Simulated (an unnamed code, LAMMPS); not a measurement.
# Convergence of a linear-scaling basis for amorphous polythiophene with methane (capped chains of 6 units) at 500 K (125 atoms)

Aim: test how closely localised support functions follow the reference on amorphous polythiophene with methane (capped chains of 6 units) at 500 K (125 atoms), and at what cost. A setting counts as converged where the r.m.s. difference of forces stays under 1 % of the r.m.s. force.

Program: the unnamed code. Level of theory: Kohn-Sham DFT, PBE+D4, PAW (set soft_2), plane waves. Results are calculated unless marked as measured.

## 1. Starting point

The cell holds 125 atoms: 57 C, 12 S and 56 H. Cell: a = 12.078 Å, b = 12.078 Å, c = 12.078 Å, α = 90.0°, β = 90.0°, γ = 90.0°. 2 polythiophene chains of 6 units with methyl end groups, 5 methane placed at random, at 1.06 g/cm³; overlaps pushed apart, then 20 ps at 800 K with MMFF94 bonds, angles, torsions, charges and radii (Halgren, J. Comput. Chem. 17, 490 (1996)) in harmonic and 12-6 forms. Snapshot after 30 ps at 500 K and fixed volume.

Limits known from the start: The network of contacts between molecules at the start is that of the classical potential that made the cell, and needn't be the one that DFT or experiment would give. The density was typed from a rule of thumb and may lie off the real one at this temperature. Only the Γ point is sampled, in a cell whose shortest periodic width is 12 Å.

## 2. Making the structure

A classical potential makes the cell, at a small fraction of what the same run would cost in DFT.

This step: classical MD, MMFF94 bonds, angles, torsions, charges and radii (Halgren, J. Comput. Chem. 17, 490 (1996)) in harmonic and 12-6 forms; charges of ions scaled by 0.8 (LAMMPS 22 Jul 2025 - Update 4).

in.lmp

```
# amorphous polythiophene with methane
units real
atom_style full
boundary p p p
bond_style harmonic
angle_style harmonic
dihedral_style opls
improper_style harmonic
special_bonds lj 0 0 0.5 coul 0 0 0.75
read_data data.lmp
neigh_modify delay 0 every 1 check yes one 4000
comm_modify cutoff 12.0
timestep 0.5
thermo_style custom step time temp pe press density
thermo_modify norm yes
# push overlapping molecules apart
pair_style soft 2.6
pair_coeff * * 0.0
variable a equal ramp(1,60)
fix ad all adapt 1 pair soft a * * v_a
velocity all create 800 746268 mom yes dist gaussian
fix lim all nve/limit 0.03
fix lan all langevin 800 800 50 746269 zero yes
thermo 1000
run 3000 post no
unfix ad
pair_style lj/cut/coul/long 9.0
pair_modify mix arithmetic tail yes
pair_coeff 1 1 0.0678 3.3680   # C
pair_coeff 2 2 0.0678 3.5860   # C
pair_coeff 3 3 0.2681 3.7370   # S
pair_coeff 4 4 0.0216 2.5400   # H
kspace_style pppm 1.0e-4
thermo 100
# [... 16 lines left out ...]
compute msd all msd com yes
thermo 7500
fix md all nvt temp 500 500 100
run 30000 post no
print "== T500: mean square displacement over the hold $(c_msd[4]:%.2f) A^2"
unfix md
uncompute msd
write_dump all custom T500.dump id type xs ys zs modify sort id
```

The run is started by

```bash
$ lmp -in in.lmp -log none -nocite
```

Numbers of over 12 decimals in the logs are rounded to 6 here.

Log:

```text
LAMMPS (22 Jul 2025 - Update 4)
Reading data file ...
  orthogonal box = (0 0 0) to (12.07807 12.07807 12.07807)
  125 atoms
  orthogonal box = (0 0 0) to (12.07807 12.07807 12.07807)
  130 bonds
  210 angles
  232 dihedrals
  48 impropers
   Step          Time           Temp          PotEng         Press         Density
         0   0              800            0.82337129    -297.4868       1.0610009
      1000   500            667.37743      2.2062664      2451.3177      1.0610009
      2000   1000           696.96338      2.6611478      18002.82       1.0610009
      3000   1500           658.60228      2.2272142      8802.4518      1.0610009
[... 33 lines left out ...]
   Step          Time           Temp          PotEng         Press         Density
[... 4 lines left out ...]
   Step          Time           Temp          PotEng         Press         Density
[... 2 lines left out ...]
     52500   51500          574.61817      1.2447144     -1435.8176      1.0610009
     60000   59000          458.93815      1.4926887      141.84049      1.0610009
     67500   66500          519.36632      1.2974778      4028.8446      1.0610009
     72000   71000          477.16049      1.1706911      5102.0734      1.0610009
== T500: mean square displacement over the hold 40.69 A^2
```

The input also reads data.lmp (atoms, bonds and types; not printed here).

## 3. Plane-wave single point

The first run uses the default basis; a harder plane-wave run follows as the reference for the support functions.

input.yaml

```yaml
crystal:
  lattice:
    - [12.07807, 0.0, 0.0]
    - [0.0, 12.07807, 0.0]
    - [0.0, 0.0, 12.07807]
  atoms:
    - { symbol: C, position: [0.26649, 0.42262, 0.52061] }
    - { symbol: C, position: [0.3106, 0.53036, 0.47331] }
    - { symbol: C, position: [0.3187, 0.55424, 0.35877] }
    - { symbol: C, position: [0.33986, 0.66517, 0.34225] }
    - { symbol: C, position: [0.36833, 0.72108, 0.43701] }
    - { symbol: S, position: [0.36014, 0.63269, 0.54818] }
    - { symbol: C, position: [0.38852, 0.83894, 0.44505] }
    - { symbol: C, position: [0.40988, 0.89188, 0.54389] }
    - { symbol: C, position: [0.43441, 0.00765, 0.52968] }
    - { symbol: C, position: [0.43366, 0.04463, 0.42382] }
    - { symbol: S, position: [0.38807, 0.93622, 0.33576] }
    - { symbol: C, position: [0.45356, 0.15098, 0.3728] }
    - { symbol: C, position: [0.40775, 0.19315, 0.28056] }
    - { symbol: C, position: [0.45366, 0.30235, 0.25295] }
    - { symbol: C, position: [0.5332, 0.33926, 0.32851] }
    - { symbol: S, position: [0.53301, 0.25053, 0.43206] }
    - { symbol: C, position: [0.59371, 0.44095, 0.33167] }
    - { symbol: C, position: [0.659, 0.48865, 0.41806] }
    - { symbol: C, position: [0.68664, 0.60057, 0.38559] }
    - { symbol: C, position: [0.6451, 0.64163, 0.28245] }
    - { symbol: S, position: [0.58385, 0.52952, 0.2192] }
    - { symbol: C, position: [0.66811, 0.74378, 0.23684] }
    - { symbol: C, position: [0.65784, 0.77209, 0.12354] }
    - { symbol: C, position: [0.6868, 0.88365, 0.09996] }
    - { symbol: C, position: [0.72892, 0.93058, 0.19348] }
    - { symbol: S, position: [0.72419, 0.85139, 0.3092] }
    - { symbol: C, position: [0.77282, 0.03647, 0.19812] }
    - { symbol: C, position: [0.79988, 0.10067, 0.11044] }
    - { symbol: C, position: [0.84474, 0.19714, 0.13313] }
    - { symbol: C, position: [0.83128, 0.22078, 0.24409] }
    - { symbol: S, position: [0.78846, 0.10853, 0.31718] }
    - { symbol: C, position: [0.85957, 0.31793, 0.31177] }
    [... 87 atom lines left out ...]
    - { symbol: H, position: [0.06711, 0.27381, 0.06837] }
    - { symbol: C, position: [0.96197, 0.58818, 0.1137] }
    - { symbol: H, position: [0.93372, 0.51597, 0.16949] }
    - { symbol: H, position: [0.04798, 0.60466, 0.13805] }
    - { symbol: H, position: [0.8998, 0.65339, 0.13028] }
    - { symbol: H, position: [0.97806, 0.5778, 0.01962] }
kpoints:
  mp_grid: { grid: [1, 1, 1] }
hamiltonian:
  xc: pbe
  dispersion: d4
scf:
  occupations: { method: gaussian, width: 0.05 }
output:
  forces: true
  stress: true
  populations: true
  dos:
    method: { smearing: { sigma: 0.1 } }
    de: 0.1
    projected: { site_lists: { C: [C], H: [H], S: [S] } }
  eigenvalues: true
  write_density: true
  write_potential: true
  volumetric_format: npy
  elf: true
```

The run is started by

```bash
$ dft run input.yaml --threads 8 --pin off --max-ram 15872MiB --backend cpu --events-out ev --progress --plain --runs-dir out
```

Log:

```text
Engine: dft, x86_64-unknown-linux-gnu
Pseudopotentials: kind: paw
Pseudopotential: C, paw, valence charge 4, recommended cutoff 420 eV (normal), C.paw
Pseudopotential: S, paw, valence charge 6, recommended cutoff 420 eV (normal), S.paw
Pseudopotential: H, paw, valence charge 1, recommended cutoff 420 eV (normal), H.paw
[... 5 lines on functional and potentials left out ...]
Crystal: 125 atoms, lattice volume = 1761.946 Å³
Basis set: ecut = 420 eV, 34457 PW (Γ), exchange–correlation on 162×162×162 points (8 copies of the dense FFT grid, shifted against one another)
Bands: 303, of which v1, the nominal top of the filled ones, is band 178 counted from 1 (177 counted from 0)
Symmetry: 1 space group operations
Space group: P1 (ITA 1), of the structure as read, at distance tolerance 1.2e-4 Å
k-points: 1
[... 7 lines on functional and potentials left out ...]
Initial density: superposition of atomic densities (neutral atoms: chi_scale 0, normalization atom), corrected by the library's trained network
Initial wavefunctions: pseudopotential atomic-orbital guess
Functional: x = pbe(κ = 0.804, μ = 0.219515), c = pbe(β = 0.066725)
SCF iter   1: F=—  HF=-26019.903537 eV  |F-HF|=—  |Δ(HF+E_count)|=         —  Δρ=6.21e-3  dr2=1.40e0  ethr=1.77e-3  ⟨swp⟩=5.0  Hψ=1283  notcnv=0  defer=106
preconditioner: auto → Resta (q_TF=auto, 2.090 Å⁻¹)  ε∞=2.4  [insulator: Δε(μ)=1.583 eV  Ē_g=13.945 eV  σ=0.050 eV  W_gap=1.00  n_scr=256 (ndim 8)  ℏωp=16.7 eV  f_vac=0.265  D(μ)=0.00/eV (n_scr^D=0)  ε∞_Penn≈2.4]
SCF iter   2: F=—  HF=-26019.556816 eV  |F-HF|=—  |Δ(HF+E_count)|=   3.47e-1  Δρ=2.76e-3  dr2=1.14e-1  ethr=3.92e-4  ⟨swp⟩=2.0  Hψ=393  notcnv=0  defer=119
SCF iter   3: F=—  HF=-26019.559926 eV  |F-HF|=—  |Δ(HF+E_count)|=   3.11e-3  Δρ=1.15e-3  dr2=2.78e-2  ethr=3.19e-5  ⟨swp⟩=2.0  Hψ=288  notcnv=0  defer=119
SCF iter   4: F=—  HF=-26019.565175 eV  |F-HF|=—  |Δ(HF+E_count)|=   5.25e-3  Δρ=3.94e-4  dr2=4.92e-3  ethr=7.80e-6  ⟨swp⟩=2.0  Hψ=318  notcnv=0  defer=119
SCF iter   5: F=—  HF=-26019.564883 eV  |F-HF|=—  |Δ(HF+E_count)|=   2.92e-4  Δρ=1.58e-4  dr2=8.23e-4  ethr=1.38e-6  ⟨swp⟩=2.0  Hψ=359  notcnv=0  defer=119
SCF iter   6: F=—  HF=-26019.564853 eV  |F-HF|=—  |Δ(HF+E_count)|=   3.00e-5  Δρ=6.15e-5  dr2=1.14e-4  ethr=2.31e-7  ⟨swp⟩=2.0  Hψ=306  notcnv=0  defer=119
SCF iter   7: F=—  HF=-26019.564822 eV  |F-HF|=—  |Δ(HF+E_count)|=   3.09e-5  Δρ=2.69e-5  dr2=2.08e-5  ethr=3.21e-8  ⟨swp⟩=2.0  Hψ=357  notcnv=0  defer=119
SCF iter   8: F=—  HF=-26019.567123 eV  |F-HF|=—  |Δ(HF+E_count)|=   2.30e-3  Δρ=8.09e-6  dr2=1.75e-6  ethr=5.85e-9  ⟨swp⟩=2.0  Hψ=437  notcnv=0  defer=119
SCF iter   9: F=—  HF=-26019.567124 eV  |F-HF|=—  |Δ(HF+E_count)|=   1.28e-7  Δρ=4.11e-6  dr2=5.04e-7  ethr=4.93e-10  ⟨swp⟩=2.0  Hψ=348  notcnv=0  defer=119
SCF iter  10: F=-26019.567124 eV  HF=-26019.567124 eV  |F-HF|=1.87e-8  |Δ(HF+E_count)|=   2.84e-9  Δρ=1.34e-6  dr2=5.47e-8  ethr=2.81e-11  ⟨swp⟩=21.0  Hψ=2986  notcnv=0
SCF 1 converged in 10 iterations: F = -26019.567124 eV  dr2 = 5.47e-8
  greatest PAW one-centre occupation: 0.866 electrons in one spin orbital (limit 2), on the S atom at site 80 (counted from 0), in its partial waves of l = 0
WARN: The input density's exchange-correlation potential varies sharply where the density is thin. Do not read a vacuum level from v_tot or v_xc, or from such a field of the output density. On a cell that repeats whose density bears no net charge and no dipole along the vacuum's axis use v_es (v_loc + v_h of the components); [...]
SCF converged after 10 iterations
Free energy (F): -26019.567124 eV
Harris-Foulkes:  -26019.567124 eV  (|F-HF|=1.87e-8)
Internal energy: -26019.567124 eV  (E = F + TS)
E sigma→0 (E₀):  -26019.567124 eV
Fermi energy:    1.582862 eV
--- Per-component energies (eV) ---
  E_band       = -2557.451668
  E_kinetic    = 7267.998520
  E_local      = -24944.105099  (includes V_loc(G=0)·N_el)
  E_nonlocal   = 2005.301546
  E_hartree    = 9344.798120
  E_xc         = -4406.173264
  E_vxc        = -5084.320219  (∫ρ·V_xc dr)
  E_paw        = -12902.692849  (= ΣΔE_a)
  E_vpaw       = -491.844894  (= ΣTr[D̂ρ^β])
  E_aug_tail   = -0.076307  (compensation charges beyond the density's cutoff)
  E_ewald      = -2375.976025
  E_disp       = -8.641765  (pairwise vdW)
  E_smearing   = -0.000000  (= −TS)
  E_closure    = -0.000000  (closes the sum)
  Σ components = -26019.567124   (vs F -26019.567124, Δ=0.00e0)
--- Forces (eV/Å), atoms counted from 1 ---
  atom   1  C      2.82874494     0.06370299     1.47123776
  atom   2  C     -0.60703437    -2.58827316    -2.34116428
  atom   3  C     -1.11258091    -0.49022592     2.52951781
  atom   4  C      0.21954608     0.17392683    -1.20735030
  atom   5  C     -0.17296885     1.41906194    -0.87398499
  atom   6  S      0.31101013     1.59207138     1.68156335
  atom   7  C     -0.03719240     0.04191492     0.41878189
  atom   8  C      0.24203019     1.90326852    -1.71450491
  atom   9  C      0.92188251    -0.26292735     2.58533261
  atom  10  C     -0.71403366    -0.24006156    -1.25592884
  atom  11  S      0.66276522    -0.65906179     0.24395917
  atom  12  C     -0.34479339    -0.81825145     1.52907643
  atom  13  C      0.39413882     2.21070024    -2.43542830
  atom  14  C     -0.90727129    -1.32342275    -0.38971634
[...]
atom 124  H      0.68358574     0.14451367    -0.20496498
  atom 125  H     -1.10954591    -0.48563246     1.57737432
  max |Σ_I F_I| component: 6.27e-5 eV/Å
--- Stress (GPa, compression-positive) ---
        2.760527       2.234742       0.824139
        2.234742       4.444300       0.235992
        0.824140       0.235992       0.964525
  P = ⅓ Tr σ = 2.7231 GPa (27.231 kbar)
--- Band table (eV) ---
  k-point 0: bands = ["-17.9534", "-17.8193", "-17.7683", "-17.6967", [... 287 levels ...], "9.2192", "9.2613", "9.2976", "9.3388", "9.3842", "9.4455", "9.4821", "9.5211", "9.5398", "9.5822", "9.6076", "9.6999"]
--- Löwdin populations: 125 sites ---
  site symbol       q [e]
     0      C      4.4327
     1      C      4.1270
     2      C      4.1664
[...]
124      H      0.8342
  spilling = 0.013480 (of n_electrons = 356.000000)
```

The job ended after 11 s (8 threads of Intel Xeon Platinum 8259CL at 2.50GHz (Skylake/Cascade Lake), shared host; peak memory 2 GiB).

In the SCF lines HF is the Harris–Foulkes energy and dr2 the Hartree energy of the density residual, in eV; the loop may stop once dr2 is under the threshold and the program's other checks hold. Hψ counts applications of the Hamiltonian.

The program notes that the exchange-correlation potential is rough where the density is thin.

Read from the output:

```yaml
free_energy: -26019.5671 eV
free_energy_per_atom: -208.1565 eV/atom
scf_cycles: 10
pressure: 2.723 GPa
r_m_s_force_component: 1.19 eV/Å
longest_force: 5.318 eV/Å
fermi_energy: 1.583 eV
spacing_of_highest_filled_and_lowest_empty_level: 1.365 eV
spilling_of_the_projection: 0.01348
```

The r.m.s. force component of 1.2 eV/Å sets the scale for the differences below.

## 4. Plane waves at 750 eV (750 eV)

The grid of the support functions holds more waves than the default cutoff, so they are judged against a harder plane-wave run.

input.yaml, the sections that differ from step 3:

```yaml
output:
  forces: true
  eigenvalues: true
basis:
  ecutwfc: "750 eV"
# crystal, kpoints, hamiltonian, scf: as in step 3
```

Log:

```text
[...]
Crystal: 125 atoms, lattice volume = 1761.946 Å³
Basis set: ecut = 750 eV, 82057 PW (Γ), exchange–correlation on 216×216×216 points (8 copies of the dense FFT grid, shifted against one another)
Bands: 303, of which v1, the nominal top of the filled ones, is band 178 counted from 1 (177 counted from 0)
Symmetry: 1 space group operations
[...]
k-points: 1
[...]
SCF iter   1: F=—  HF=-26020.272311 eV  |F-HF|=—  |Δ(HF+E_count)|=         —  Δρ=6.27e-3  dr2=1.41e0  ethr=1.77e-3  ⟨swp⟩=5.0  Hψ=1283  notcnv=0  defer=106
[...]
SCF iter   3: F=—  HF=-26019.921250 eV  |F-HF|=—  |Δ(HF+E_count)|=   2.10e-3  Δρ=1.16e-3  dr2=2.78e-2  ethr=3.20e-5  ⟨swp⟩=2.0  Hψ=288  notcnv=0  defer=22
automatic band count: iteration 3 solves 206 bands in place of 303: the levels show a gap, and the empty bands left out lie too high to hold charge; the band table lists the bands solved (type scf.n_extra_bands for more)
SCF iter   4: F=—  HF=-26019.926374 eV  |F-HF|=—  |Δ(HF+E_count)|=   5.12e-3  Δρ=3.97e-4  dr2=4.95e-3  ethr=7.81e-6  ⟨swp⟩=2.0  Hψ=322  notcnv=0  defer=22
SCF iter   5: F=—  HF=-26019.926065 eV  |F-HF|=—  |Δ(HF+E_count)|=   3.09e-4  Δρ=1.58e-4  dr2=8.08e-4  ethr=1.39e-6  ⟨swp⟩=2.0  Hψ=359  notcnv=0  defer=22
[...]
SCF iter   9: F=—  HF=-26019.928000 eV  |F-HF|=—  |Δ(HF+E_count)|=   9.31e-8  Δρ=4.06e-6  dr2=4.82e-7  ethr=4.97e-10  ⟨swp⟩=2.0  Hψ=357  notcnv=0  defer=22
SCF iter  10: F=-26019.928000 eV  HF=-26019.928000 eV  |F-HF|=1.71e-8  |Δ(HF+E_count)|=   4.98e-9  Δρ=1.32e-6  dr2=5.27e-8  ethr=2.81e-11  ⟨swp⟩=12.0  Hψ=1096  notcnv=0
SCF 1 converged in 10 iterations: F = -26019.928000 eV  dr2 = 5.27e-8
[...]
SCF converged after 10 iterations
Free energy (F): -26019.928000 eV
[...]
Internal energy: -26019.928000 eV  (E = F + TS)
E sigma→0 (E₀):  -26019.928000 eV
Fermi energy:    1.582252 eV
[...]
Σ components = -26019.928000   (vs F -26019.928000, Δ=0.00e0)
--- Forces (eV/Å), atoms counted from 1 ---
  atom   1  C      2.82371650     0.05578710     1.47287943
  atom   2  C     -0.60524599    -2.58512597    -2.34029991
  atom   3  C     -1.11532219    -0.49582831     2.52455899
  atom   4  C      0.21903611     0.17770746    -1.21316037
[...]
atom 125  H     -1.10952642    -0.48455784     1.58478977
  max |Σ_I F_I| component: 7.31e-5 eV/Å
--- Band table (eV) ---
[...]
```

The job ended after 12 s (8 threads; peak memory 3.9 GiB).

Forces differ from the reference by 4.1 meV/Å r.m.s., 0.35 % of their size, within a tolerance of 1 %; the energy by -2.9 meV/atom.

## 5. Support functions medium

The cell is solved in localised support functions. Besides, the program derives a nominal cutoff of 420 eV for this run, against the reference's 750.

This step: Kohn-Sham DFT, PBE+D4, PAW (set soft_2), localised support functions (medium) (unnamed code).

input.yaml, the sections that differ from step 4:

```yaml
scf:
  occupations: { method: gaussian, width: 0.05 }
  eigensolver: { kind: { support_functions: { accuracy: medium } } }
  max_iter: 150
# crystal, kpoints, hamiltonian, output: as in step 4
# basis: removed
```

Log:

```text
Warning: scf.eigensolver.kind.support_functions: disabling space-group detection — the functions' gradient is summed over unrotated k-points, so no spatial operation reduces the k-mesh or symmetrises the density; time reversal is kept, so that k and −k are solved as one point where they differ and the mesh holds both, and exact exchange and, on two spinor components, a DFT+U term hold to it where the run has them: [...]
settings of this run that can trade accuracy for cost: scf.eigensolver.kind.support_functions [...]
[...]
Crystal: 125 atoms, lattice volume = 1761.946 Å³
Basis set: ecut = 420 eV, 34457 PW (Γ), exchange–correlation on 162×162×162 points (8 copies of the dense FFT grid, shifted against one another)
Bands: 214, of which v1, the nominal top of the filled ones, is band 178 counted from 1 (177 counted from 0)
Symmetry: 1 space group operations
k-points: 1
[...]
SCF iter   1: F=—  HF=-26061.088711 eV  |F-HF|=—  |Δ(HF+E_count)|=         —  Δρ=1.05e-1  dr2=2.73e2  ethr=1.00e-1
[...]
SCF iter  12: F=—  HF=-26019.950384 eV  |F-HF|=—  |Δ(HF+E_count)|=   6.25e-4  Δρ=1.09e-5  dr2=6.17e-6  ethr=5.81e-9  κ⁻¹=3.4e-5(r=7)
SCF iter  13: F=-26019.950384 eV  HF=-26019.950384 eV  |F-HF|=4.13e-7  |Δ(HF+E_count)|=   6.07e-9  Δρ=4.07e-6  dr2=1.13e-6  ethr=1.73e-9
SCF 1 converged in 13 iterations: F = -26019.956816 eV  dr2 = 1.13e-6
[...]
SCF converged after 13 iterations
Stability not checked: this state was not tested for a lower state beside it, because the mixer in use, unlike msr1, does not test its closes by its own steps (another_mixer; see scf.mixing.algorithm and scf.lower_state_search)
Free energy (F): -26019.956816 eV
[...]
Internal energy: -26019.956816 eV  (E = F + TS)
E sigma→0 (E₀):  -26019.956816 eV
Fermi energy:    1.582196 eV
[...]
Σ components = -26019.956816   (vs F -26019.956816, Δ=0.00e0)
--- Forces (eV/Å), atoms counted from 1 ---
  atom   1  C      2.82552158     0.05459917     1.47411419
  atom   2  C     -0.60577371    -2.58513482    -2.34142303
  atom   3  C     -1.11532634    -0.49768279     2.52547051
  atom   4  C      0.21939664     0.17725156    -1.21320883
[...]
atom 125  H     -1.11002815    -0.48441648     1.58533311
  max |Σ_I F_I| component: 1.08e-2 eV/Å
--- Band table (eV) ---
[...]
```

Elapsed: 34 s, on 8 threads; peak memory 2.8 GiB.

The program notes that the band table was not solved further than the SCF left it and it switched symmetry off.

Keys that differ from the reference: basis.ecutwfc removed, support_functions.accuracy = "medium" and scf.max_iter = 150.

Forces differ from the reference by 0.75 meV/Å r.m.s., 0.063 % of their size, well within a tolerance of 1 %; the energy by -0.23 meV/atom. It took 2.8 times the reference's time (shared host, so rough).

(Part 1 of 3 ends here.)

[Logs are printed without paths, hosts, clocks, repeated set-up lines and the standing remarks that a program may print on its own settings, such as how far it seeks lower states.]

[Hosts, paths, dates, database ids (printed as entryN), source tags and the programs' standing remarks are cut or masked in the printed files.]

[The MMFF94 radii named for the starting cell were scaled by 0.96; in molecules described by MMFF94, hydrogen bound to N, O or S took a small fixed 12-6 site in their place.]
